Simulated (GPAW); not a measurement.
An input for GPAW 26.7.0 (Mg2Ge (Fm-3m)):

```python
import json
import numpy as np
from gpaw.mpi import world
from gpaw.response.g0w0 import G0W0

gw = G0W0('full.gpw',
    filename='gw',
    kpts=[0, 5],
    bands=(10, 14),
    ecut=150,
    nbands=270,
    integrate_gamma='WS',
    ppa=True)
gw.calculate()
res = {mode: {k: v for k, v in r.items() if k != 'sigma_eskwn'}
       for mode, r in gw.all_results.items()}

if world.rank == 0:
    with open('result.json', 'w') as f:
        json.dump(res, f, default=lambda x: x.tolist())
```

The database entry behind the starting cell differs from later determinations by our own check (0.1 to 0.3 % short, probably kX units), so it need not match the best structure at ambient conditions.

```sh
mpirun -n 8 gpaw python run.py
```

The stored states that it reads are on a 4×4×4 mesh. The structure is cubic, space group Fm-3m (No. 225). Conventional cell: a = 6.378 Å, b = 6.378 Å, c = 6.378 Å, α = 90.00°, β = 90.00°, γ = 90.00°. Nearest to Mg lie 4 Ge at 2.76 Å. Ge has 8 Mg at 2.76 Å nearest. Farther neighbours are not listed.

Question: Estimate wall time and host memory on 8 MPI ranks of AMD EPYC 9R45, shared host.

It took 50 s; on shared hardware allow 25 s to 1.7 min. Peak host memory was 2.6 GiB.

The screening grows as filled bands × empty bands × pairs of k points, times the square of the screening basis for the matrix.

[Paths, hosts, dates, memory and timing lines, banners, echoed tables and standing remarks are left out of the program output.]

[Logs are printed without paths, hosts, clocks, repeated set-up lines and the standing remarks that a program may print on its own settings, such as how far it seeks lower states.]

[Runs of the session that timed out or met a known fault of the program may be left out.]

[Hosts, paths, dates, database ids (printed as entryN), source tags and the programs' standing remarks are cut or masked in the printed files.]
